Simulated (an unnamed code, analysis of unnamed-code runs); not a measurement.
# BaZrO3 (Pm-3m): a line between two O sites for an added hole, part 2 of 3

Aim: the energy barrier that a trapped hole meets when it moves from one O atom to another one nearby in BaZrO3 (Pm-3m). The model is a cell of 80 host atoms.

unnamed code; plane-wave PAW DFT, PBEsol+U; relaxation of all atoms of a supercell at fixed charge in a uniform background; PAW set soft_1.

So far. Step 2 (The cell without the carrier): The largest displacement from an ideal site is 0.247 Å. The cell has lost symmetry on the way: at this sampling the host distorts without any carrier, the carrier can change that, and the distances below mix its own distortion with the host's.

## (3) The hole on the first site

The nearest neighbour or neighbours of the site start displaced and the site's starting moment is changed by the carrier's spin, since a carrier doesn't trap itself in the undistorted lattice.

Contents of A.relax/input.yaml:

```yaml
crystal:
  lattice:
    - [0.0, 8.36143309, 8.36143309]
    - [8.36143309, 0.0, 8.36143309]
    - [8.36143309, 8.36143309, 0.0]
  atoms:
    - { symbol: Ba, position: [-0.000831, 0.000209, 0.00012] }
    - { symbol: Ba, position: [0.251018, 0.248998, 0.250027] }
    - { symbol: Zr, position: [0.125044, 0.12459, 0.125123] }
    - { symbol: Zr, position: [0.363135, 0.386517, 0.363246] }
    - { symbol: O, position: [-0.008111, 0.233038, 0.00831] }
    - { symbol: O, position: [0.258271, 0.016006, 0.241878] }
    - { symbol: O, position: [0.020655, -0.021018, 0.253609] }
    - { symbol: O, position: [0.229487, 0.270152, -0.003452] }
    - { symbol: O, position: [-0.013177, 0.244951, 0.254776] }
    - { symbol: O, position: [0.263198, 0.004353, -0.004635] }
    - { symbol: Ba, position: [-0.000747, 4.9e-05, 0.500189] }
    - { symbol: Ba, position: [0.250923, 0.24883, 0.75019] }
    - { symbol: Zr, position: [0.125059, 0.124555, 0.625128] }
    - { symbol: Zr, position: [0.375059, 0.374578, 0.875143] }
    - { symbol: O, position: [-0.008087, 0.233305, 0.508284] }
    - { symbol: O, position: [0.25819, 0.015635, 0.742069] }
    - { symbol: O, position: [0.020163, -0.02056, 0.753981] }
    - { symbol: O, position: [0.230054, 0.269567, 0.496516] }
    - { symbol: O, position: [-0.012685, 0.245189, 0.754504] }
    - { symbol: O, position: [0.262825, 0.003949, 0.49575] }
    - { symbol: Ba, position: [-0.000867, 0.500187, 1.5e-05] }
    - { symbol: Ba, position: [0.251003, 0.748916, 0.250391] }
    - { symbol: Zr, position: [0.125001, 0.624535, 0.12525] }
    - { symbol: Zr, position: [0.375035, 0.874585, 0.375138] }
    - { symbol: O, position: [-0.007477, 0.732774, 0.007744] }
    - { symbol: O, position: [0.257548, 0.516331, 0.242749] }
    - { symbol: O, position: [0.020505, 0.479097, 0.253762] }
    - { symbol: O, position: [0.229633, 0.769924, -0.003187] }
    - { symbol: O, position: [-0.013672, 0.745259, 0.254507] }
    - { symbol: O, position: [0.263667, 0.503624, -0.003853] }
    - { symbol: Ba, position: [-0.000695, 0.500094, 0.499892] }
    - { symbol: Ba, position: [0.250875, 0.74911, 0.750392] }
    - { symbol: Zr, position: [0.125087, 0.624534, 0.62519] }
    - { symbol: Zr, position: [0.375063, 0.874518, 0.875216] }
    - { symbol: O, position: [-0.007589, 0.7327, 0.507832] }
    - { symbol: O, position: [0.257816, 0.516525, 0.742424] }
    - { symbol: O, position: [0.020363, 0.479306, 0.7541] }
    - { symbol: O, position: [0.229896, 0.769765, 0.496085] }
    - { symbol: O, position: [-0.013222, 0.745773, 0.753941] }
    - { symbol: O, position: [0.26344, 0.503441, 0.496308] }
    - { symbol: Ba, position: [0.49927, 6.0e-05, 4.0e-05] }
    - { symbol: Ba, position: [0.750938, 0.249024, 0.250291] }
    - { symbol: Zr, position: [0.625044, 0.124579, 0.125156] }
    - { symbol: Zr, position: [0.875029, 0.374597, 0.375148] }
    - { symbol: O, position: [0.492243, 0.232791, 0.007936] }
    - { symbol: O, position: [0.757722, 0.016418, 0.2425] }
    - { symbol: O, position: [0.520234, -0.020577, 0.254044] }
    - { symbol: O, position: [0.729845, 0.269784, -0.003894] }
    - { symbol: O, position: [0.486755, 0.245805, 0.25394] }
    - { symbol: O, position: [0.763318, 0.003477, -0.003729] }
    - { symbol: Ba, position: [0.499036, 0.000163, 0.500069] }
    - { symbol: Ba, position: [0.751037, 0.248954, 0.750319] }
    - { symbol: Zr, position: [0.637074, 0.11261, 0.637114] }
    - { symbol: Zr, position: [0.875085, 0.374558, 0.875124] }
    - { symbol: O, position: [0.492588, 0.232752, 0.507699], spin: 1.0 }
    - { symbol: O, position: [0.757671, 0.016319, 0.74258] }
    - { symbol: O, position: [0.520483, -0.020838, 0.753568] }
    - { symbol: O, position: [0.72955, 0.270109, 0.496684] }
    - { symbol: O, position: [0.486498, 0.245344, 0.754396] }
    - { symbol: O, position: [0.763905, 0.003783, 0.495946] }
    - { symbol: Ba, position: [0.499137, 0.500148, 0.000261] }
    - { symbol: Ba, position: [0.750742, 0.748996, 0.250295] }
    - { symbol: Zr, position: [0.625116, 0.624541, 0.12515] }
    - { symbol: Zr, position: [0.875064, 0.874567, 0.375163] }
    - { symbol: O, position: [0.491966, 0.733307, 0.008309] }
    - { symbol: O, position: [0.758273, 0.51589, 0.241978] }
    - { symbol: O, position: [0.52025, 0.479407, 0.25397] }
    - { symbol: O, position: [0.729973, 0.769679, -0.003593] }
    - { symbol: O, position: [0.487332, 0.745194, 0.254507] }
    - { symbol: O, position: [0.762963, 0.503866, -0.004187] }
    - { symbol: Ba, position: [0.499145, 0.50025, 0.50018] }
    - { symbol: Ba, position: [0.751037, 0.748965, 0.750066] }
    - { symbol: Zr, position: [0.625067, 0.624587, 0.6252] }
    - { symbol: Zr, position: [0.875063, 0.874561, 0.875186] }
    - { symbol: O, position: [0.491903, 0.733372, 0.508306] }
    - { symbol: O, position: [0.758331, 0.51595, 0.741908] }
    - { symbol: O, position: [0.520557, 0.479094, 0.753688] }
    - { symbol: O, position: [0.72948, 0.770181, 0.496831] }
    - { symbol: O, position: [0.486899, 0.744742, 0.755008] }
    - { symbol: O, position: [0.763149, 0.504418, 0.495357] }
total_charge: 1
basis:
  ecutwfc: 420
  xc_grid: 2
hamiltonian:
  xc: pbesol
  hubbard:
    sites: [{ species: O, l: p, u_eff: 7.0 }]
    projectors: ortho-atomic
  pseudopotentials: { kind: paw, paw: { folder: soft_1 }, xc_functional: pbe }
kpoints:
  mp_grid: { grid: [1, 1, 1] }
magnetization:
  spin_polarized: true
  initial_magnetization: 1
  spin_locking: { lock_magnetization: hard }
scf:
  occupations: { method: fermi_dirac, width: 0.01 }
  max_iter: 120
  lower_state_search: "off"
output:
  forces: true
relax:
  f_tol: 0.015
  max_steps: 70
  escape_saddle: false
checkpoint:
  write: "../A.relax.run"
  compress: false
  write_wavefunctions: true
  write_every: 100000
```

Command:

```bash
dft run input.yaml --threads 8 --pin off --max-ram 17899MiB --backend cpu --events-out ev --progress --plain --runs-dir out
```

Numbers of over 12 decimals in the logs are rounded to 6 here.

The program printed:

```text
[...]
Crystal: 80 atoms, lattice volume = 1169.155 Å³
Basis set: ecut = 420 eV, 22995 PW (Γ), exchange–correlation on 160×160×160 points (8 copies of the dense FFT grid, shifted against one another)
Bands: 400, of which v1, the nominal top of the filled ones, is band 320 counted from 1 (319 counted from 0)
Symmetry: 1 space group operations
[...]
k-points: 1
[...]
Starting moments: Σ|m| = 1 μB on 1 of 80 sites
[...]
SCF iter   1: F=—  HF=-186780.147335 eV  |F-HF|=—  |Δ(HF+E_count)|=         —  Δρ=2.48e-2 (↑2.36e-2 ↓2.48e-2)  dr2=2.44e1  dr2_m=9.94e-2  M=1.000 μB ∫|m|=1.233 μB  β_m=0.30  ethr=3.10e-3  ⟨swp⟩=6.0  Hψ=3368  notcnv=0  defer=58
[...]
spin=Collinear: Kerker preconditioning applied to the charge; magnetization (m = ρ↑ − ρ↓) channel mixes plain (no charge-response kernel on spin).
SCF iter   2: F=—  HF=-186799.726931 eV  |F-HF|=—  |Δ(HF+E_count)|=    1.96e1  Δρ=1.97e-2 (↑1.75e-2 ↓1.97e-2)  dr2=1.67e1  dr2_m=2.14e-1  M=1.000 μB ∫|m|=1.250 μB  β_m=0.65  ethr=3.10e-3  ⟨swp⟩=2.0  Hψ=1163  notcnv=0  defer=73
[...]
SCF iter  10: F=-186819.955492 eV  HF=-186819.955492 eV  |F-HF|=7.26e-8  |Δ(HF+E_count)|=   8.96e-6  Δρ=5.08e-6 (↑3.49e-6 ↓5.08e-6)  dr2=5.36e-7  dr2_m=5.05e-8  M=1.000 μB ∫|m|=1.106 μB  ethr=8.80e-10  ⟨swp⟩=4.0  Hψ=2122  notcnv=0
SCF 1 converged in 10 iterations: F = -186819.955492 eV  dr2 = 5.36e-7
[...]
relax step   1: F+E_penalty+E_count = -186819.95549207 eV  Δ(F+E_penalty+E_count) = +0.000e0 eV  max|allowed force component| = 2.023e0 eV/Å  Δτ_max = 0.0000 Å  (10 SCF iters, dr2 threshold 5.63e-6 eV, accepted)
[...]
relax step   2: F+E_penalty+E_count = -186819.32476277 eV  Δ(F+E_penalty+E_count) = +6.307e-1 eV  max|allowed force component| = 1.488e0 eV/Å  Δτ_max = 0.1950 Å  (32 SCF iters, dr2 threshold 1.00e-4 eV, rejected (line search))
relax step   3: F+E_penalty+E_count = -186820.31346612 eV  Δ(F+E_penalty+E_count) = -3.580e-1 eV  max|allowed force component| = 8.469e-1 eV/Å  Δτ_max = 0.0794 Å  (24 SCF iters, accepted)
relax step   4: F+E_penalty+E_count = -186820.35313841 eV  Δ(F+E_penalty+E_count) = -3.967e-2 eV  max|allowed force component| = 4.014e-1 eV/Å  Δτ_max = 0.0155 Å  (4 SCF iters, dr2 threshold 4.48e-5 eV, accepted)
relax step   5: F+E_penalty+E_count = -186820.37594029 eV  Δ(F+E_penalty+E_count) = -2.280e-2 eV  max|allowed force component| = 6.970e-2 eV/Å  Δτ_max = 0.0252 Å  (5 SCF iters, dr2 threshold 2.82e-5 eV, accepted)
relax step   6: F+E_penalty+E_count = -186820.37932816 eV  Δ(F+E_penalty+E_count) = -3.388e-3 eV  max|allowed force component| = 6.850e-2 eV/Å  Δτ_max = 0.0079 Å  (21 SCF iters, dr2 threshold 3.04e-7 eV, accepted)
relax step   7: F+E_penalty+E_count = -186820.38088097 eV  Δ(F+E_penalty+E_count) = -1.553e-3 eV  max|allowed force component| = 1.507e-1 eV/Å  Δτ_max = 0.0146 Å  (11 SCF iters, dr2 threshold 2.93e-7 eV, accepted)
relax step   8: F+E_penalty+E_count = -186820.38564861 eV  Δ(F+E_penalty+E_count) = -4.768e-3 eV  max|allowed force component| = 6.330e-2 eV/Å  Δτ_max = 0.0219 Å  (4 SCF iters, dr2 threshold 2.19e-5 eV, accepted)
relax step   9: F+E_penalty+E_count = -186820.38657989 eV  Δ(F+E_penalty+E_count) = -9.313e-4 eV  max|allowed force component| = 7.337e-2 eV/Å  Δτ_max = 0.0173 Å  (6 SCF iters, dr2 threshold 7.07e-7 eV, accepted)
relax step  10: F+E_penalty+E_count = -186820.38950540 eV  Δ(F+E_penalty+E_count) = -2.926e-3 eV  max|allowed force component| = 3.950e-2 eV/Å  Δτ_max = 0.0080 Å  (5 SCF iters, dr2 threshold 9.49e-7 eV, accepted)
relax step  11: F+E_penalty+E_count = -186820.38727266 eV  Δ(F+E_penalty+E_count) = +2.233e-3 eV  max|allowed force component| = 2.931e-1 eV/Å  Δτ_max = 0.1243 Å  (10 SCF iters, dr2 threshold 4.52e-7 eV, rejected (line search))
relax step  12: F+E_penalty+E_count = -186820.39426861 eV  Δ(F+E_penalty+E_count) = -4.763e-3 eV  max|allowed force component| = 1.456e-1 eV/Å  Δτ_max = 0.0622 Å  (16 SCF iters, accepted)
relax step  13: F+E_penalty+E_count = -186820.40104029 eV  Δ(F+E_penalty+E_count) = -6.772e-3 eV  max|allowed force component| = 1.057e-1 eV/Å  Δτ_max = 0.0672 Å  (6 SCF iters, dr2 threshold 6.14e-6 eV, accepted)
relax step  14: F+E_penalty+E_count = -186820.40456824 eV  Δ(F+E_penalty+E_count) = -3.528e-3 eV  max|allowed force component| = 7.891e-2 eV/Å  Δτ_max = 0.0101 Å  (5 SCF iters, dr2 threshold 5.89e-6 eV, accepted)
relax step  15: F+E_penalty+E_count = -186820.40911702 eV  Δ(F+E_penalty+E_count) = -4.549e-3 eV  max|allowed force component| = 4.146e-2 eV/Å  Δτ_max = 0.0180 Å  (7 SCF iters, dr2 threshold 3.28e-6 eV, accepted)
relax step  16: F+E_penalty+E_count = -186820.28593452 eV  Δ(F+E_penalty+E_count) = +1.232e-1 eV  max|allowed force component| = 8.541e-1 eV/Å  Δτ_max = 0.1076 Å  (29 SCF iters, dr2 threshold 4.75e-7 eV, rejected (line search))
relax step  17: F+E_penalty+E_count = -186820.41434212 eV  Δ(F+E_penalty+E_count) = -5.225e-3 eV  max|allowed force component| = 6.415e-2 eV/Å  Δτ_max = 0.0447 Å  (20 SCF iters, accepted)
relax step  18: F+E_penalty+E_count = -186820.41694666 eV  Δ(F+E_penalty+E_count) = -2.605e-3 eV  max|allowed force component| = 5.923e-2 eV/Å  Δτ_max = 0.0179 Å  (5 SCF iters, dr2 threshold 1.14e-6 eV, accepted)
relax step  19: F+E_penalty+E_count = -186820.41894744 eV  Δ(F+E_penalty+E_count) = -2.001e-3 eV  max|allowed force component| = 2.931e-2 eV/Å  Δτ_max = 0.0189 Å  (5 SCF iters, dr2 threshold 2.99e-6 eV, accepted)
relax step  20: F+E_penalty+E_count = -186820.41975705 eV  Δ(F+E_penalty+E_count) = -8.096e-4 eV  max|allowed force component| = 3.218e-2 eV/Å  Δτ_max = 0.0097 Å  (14 SCF iters, accepted)
relax step  21: F+E_penalty+E_count = -186820.42028618 eV  Δ(F+E_penalty+E_count) = -5.291e-4 eV  max|allowed force component| = 1.898e-2 eV/Å  Δτ_max = 0.0050 Å  (6 SCF iters, dr2 threshold 2.54e-7 eV, accepted)
relax step  22: F+E_penalty+E_count = -186820.40504335 eV  Δ(F+E_penalty+E_count) = +1.524e-2 eV  max|allowed force component| = 3.946e-1 eV/Å  Δτ_max = 0.0263 Å  (15 SCF iters, rejected (line search))
relax step  23: F+E_penalty+E_count = -186820.42065128 eV  Δ(F+E_penalty+E_count) = -3.651e-4 eV  max|allowed force component| = 1.606e-2 eV/Å  Δτ_max = 0.0061 Å  (18 SCF iters, accepted)
relax step  24: F+E_penalty+E_count = -186820.42083410 eV  Δ(F+E_penalty+E_count) = -1.828e-4 eV  max|allowed force component| = 1.916e-2 eV/Å  Δτ_max = 0.0038 Å  (5 SCF iters, accepted)
relax step  25: F+E_penalty+E_count = -186820.42105818 eV  Δ(F+E_penalty+E_count) = -2.241e-4 eV  max|allowed force component| = 1.296e-2 eV/Å  Δτ_max = 0.0054 Å  (5 SCF iters, dr2 threshold 2.63e-7 eV, accepted)
[...]
SCF iter   2: F=-186820.421058 eV  HF=-186820.421058 eV  |F-HF|=1.92e-8  |Δ(HF+E_count)|=   7.39e-9  Δρ=1.31e-6 (↑1.12e-6 ↓1.31e-6)  dr2=5.05e-8  dr2_m=1.33e-9  M=1.000 μB ∫|m|=1.116 μB  ethr=1.56e-11  ⟨swp⟩=2.0  Hψ=1943  notcnv=0
SCF 26 converged in 2 iterations: F = -186820.421058 eV  dr2 = 5.05e-8
relax step  26: F+E_penalty+E_count = -186820.42105821 eV  Δ(F+E_penalty+E_count) = -2.864e-8 eV  max|allowed force component| = 1.296e-2 eV/Å  Δτ_max = 0.0000 Å  (2 SCF iters, accepted)
NSCF: frozen V_eff on 1 k-points
[...]
SCF converged after 2 iterations
Magnetization: 1.0000 μB (320.0000 up, 319.0000 down)
Absolute magnetization: 1.1156 μB (∫|ρ↑−ρ↓|, with the PAW one-centre terms)
[...]
Per-site moments (μB) at R_I (Å): [(-4.6937684985701545e-6, 1.129402), (-1.0817525187528869e-5, 1.119082), (-3.522945531759339e-5, 0.863100), [... 77 left out ...]
Free energy (F): -186820.421058 eV
[...]
Internal energy: -186820.421058 eV  (E = F + TS)
E sigma→0 (E₀):  -186820.421058 eV
Fermi energy:    9.522620 (↑ 10.176798, ↓ 9.519720) eV
[...]
--- Forces (eV/Å), atoms counted from 1 ---
  atom   1  Ba     0.00113915    -0.00194936    -0.00019848
  atom   2  Ba    -0.00006845    -0.00113670    -0.00016974
  [... 1 atom left out ...]
  atom   4  Zr     0.00050420    -0.00835895    -0.00173815
  [... 7 atoms left out ...]
  atom  12  Ba     0.00219638    -0.00020251    -0.00070807
  [... 5 atoms left out ...]
  atom  18  O     -0.00171654    -0.00219579     0.01102021
  [... 7 atoms left out ...]
  atom  26  O      0.00322142     0.00455806    -0.00232833
  [... 6 atoms left out ...]
  atom  33  Zr     0.00097051    -0.00869110    -0.00158543
  [... 6 atoms left out ...]
  atom  40  O     -0.00395260     0.00086970     0.00114641
  [... 14 atoms left out ...]
  atom  55  O     -0.00141264    -0.00063691     0.00150832
  [... 3 atoms left out ...]
  atom  59  O     -0.00187921    -0.00143975    -0.00152485
  [... 7 atoms left out ...]
  atom  67  O     -0.00190832    -0.00399541    -0.00309013
  [... 3 atoms left out ...]
  atom  71  Ba     0.00325337    -0.00100346     0.00571798
  [... 9 atoms left out ...]
  max |Σ_I F_I| component: 1.31e-5 eV/Å
--- Band table (eV) ---
[...]
Occupation matrices written to <dir>
--- Relaxed structure (26 steps of the walk, 22 accepted, 0 SCFs on fresh bases) ---
  F+E_penalty+E_count = -186820.42105821 eV   max|allowed force component| = 1.296e-2 eV/Å
  atoms:
    - { symbol: Ba, position: [0.000486, -0.000871, -0.000209] }
    - { symbol: Ba, position: [0.248920, 0.248817, 0.248464] }
    [... 1 atom left out ...]
    - { symbol: Zr, position: [0.365921, 0.385969, 0.365333] }
    [... 7 atoms left out ...]
    - { symbol: Ba, position: [0.246828, 0.251079, 0.753371] }
    [... 5 atoms left out ...]
    - { symbol: O, position: [0.245080, 0.258148, 0.490410] }
    [... 7 atoms left out ...]
    - { symbol: O, position: [0.247226, 0.528482, 0.248033] }
    [... 6 atoms left out ...]
    - { symbol: Zr, position: [0.125328, 0.624121, 0.624797] }
    [... 6 atoms left out ...]
    - { symbol: O, position: [0.262978, 0.486269, 0.511544] }
    [... 14 atoms left out ...]
    - { symbol: O, position: [0.502463, 0.227635, 0.497767] }
    [... 3 atoms left out ...]
    - { symbol: O, position: [0.489140, 0.261015, 0.736803] }
    [... 7 atoms left out ...]
    - { symbol: O, position: [0.515677, 0.480214, 0.268050] }
    [... 3 atoms left out ...]
    - { symbol: Ba, position: [0.498982, 0.500396, 0.501292] }
    [... 9 atoms left out ...]
```

The job ended after 11 min (8 threads of Arm Neoverse V1, shared host; peak memory 3 GiB; 88 min of CPU time).

The steps of the relaxation (22 of 26):

| step | energy less that of the first step (eV) | largest force component (eV/Å) |
| --- | --- | --- |
| 1 | 0.0000 | 2.0227 |
| 2 | 0.6307 | 1.4877 |
| 3 | -0.3580 | 0.8469 |
| 5 | -0.4204 | 0.0697 |
| 6 | -0.4238 | 0.0685 |
| 7 | -0.4254 | 0.1507 |
| 8 | -0.4302 | 0.0633 |
| 9 | -0.4311 | 0.0734 |
| 11 | -0.4318 | 0.2931 |
| 12 | -0.4388 | 0.1456 |
| 13 | -0.4455 | 0.1057 |
| 14 | -0.4491 | 0.0789 |
| 15 | -0.4536 | 0.0415 |
| 16 | -0.3304 | 0.8541 |
| 18 | -0.4615 | 0.0592 |
| 19 | -0.4635 | 0.0293 |
| 20 | -0.4643 | 0.0322 |
| 21 | -0.4648 | 0.0190 |
| 22 | -0.4496 | 0.3946 |
| 24 | -0.4653 | 0.0192 |
| 25 | -0.4656 | 0.0130 |
| 26 | -0.4656 | 0.0130 |

Relaxation steps 2, 11, 16, 22 were tried and not accepted.

The atoms that moved most (Å):

| atom | dx | dy | dz | length |
| --- | --- | --- | --- | --- |
| O49 | 0.015 | -0.158 | 0.151 | 0.219 |
| O60 | 0.015 | 0.157 | -0.150 | 0.218 |
| O29 | 0.006 | -0.143 | 0.154 | 0.210 |
| O50 | 0.006 | 0.144 | -0.147 | 0.206 |
| O80 | -0.004 | 0.100 | -0.177 | 0.203 |
| O59 | -0.016 | -0.125 | 0.153 | 0.198 |
| O40 | -0.016 | 0.124 | -0.147 | 0.193 |
| O30 | 0.001 | 0.117 | -0.153 | 0.192 |

The moves above count from the input, in which the site's nearest neighbours were already displaced; the distances below compare with the cell without the carrier.

Distances from O55 without and with the hole:

| atom | without (Å) | with (Å) |
| --- | --- | --- |
| Zr53 | 2.10 | 2.27 |
| Zr4 | 2.10 | 2.27 |
| Ba51 | 2.76 | 2.81 |
| Ba12 | 2.87 | 3.04 |
| O58 | 2.98 | 2.87 |
| O67 | 2.97 | 2.87 |

The largest changes of the moments are 0.84 μB on O55, 0.02 μB on O58 and 0.02 μB on O67. The largest part sits on the chosen site.

[end of part 2 of 3]

[Logs are printed without paths, hosts, clocks, repeated set-up lines and the standing remarks that a program may print on its own settings, such as how far it seeks lower states.]

[Hosts, paths, dates, database ids (printed as entryN), source tags and the programs' standing remarks are cut or masked in the printed files.]
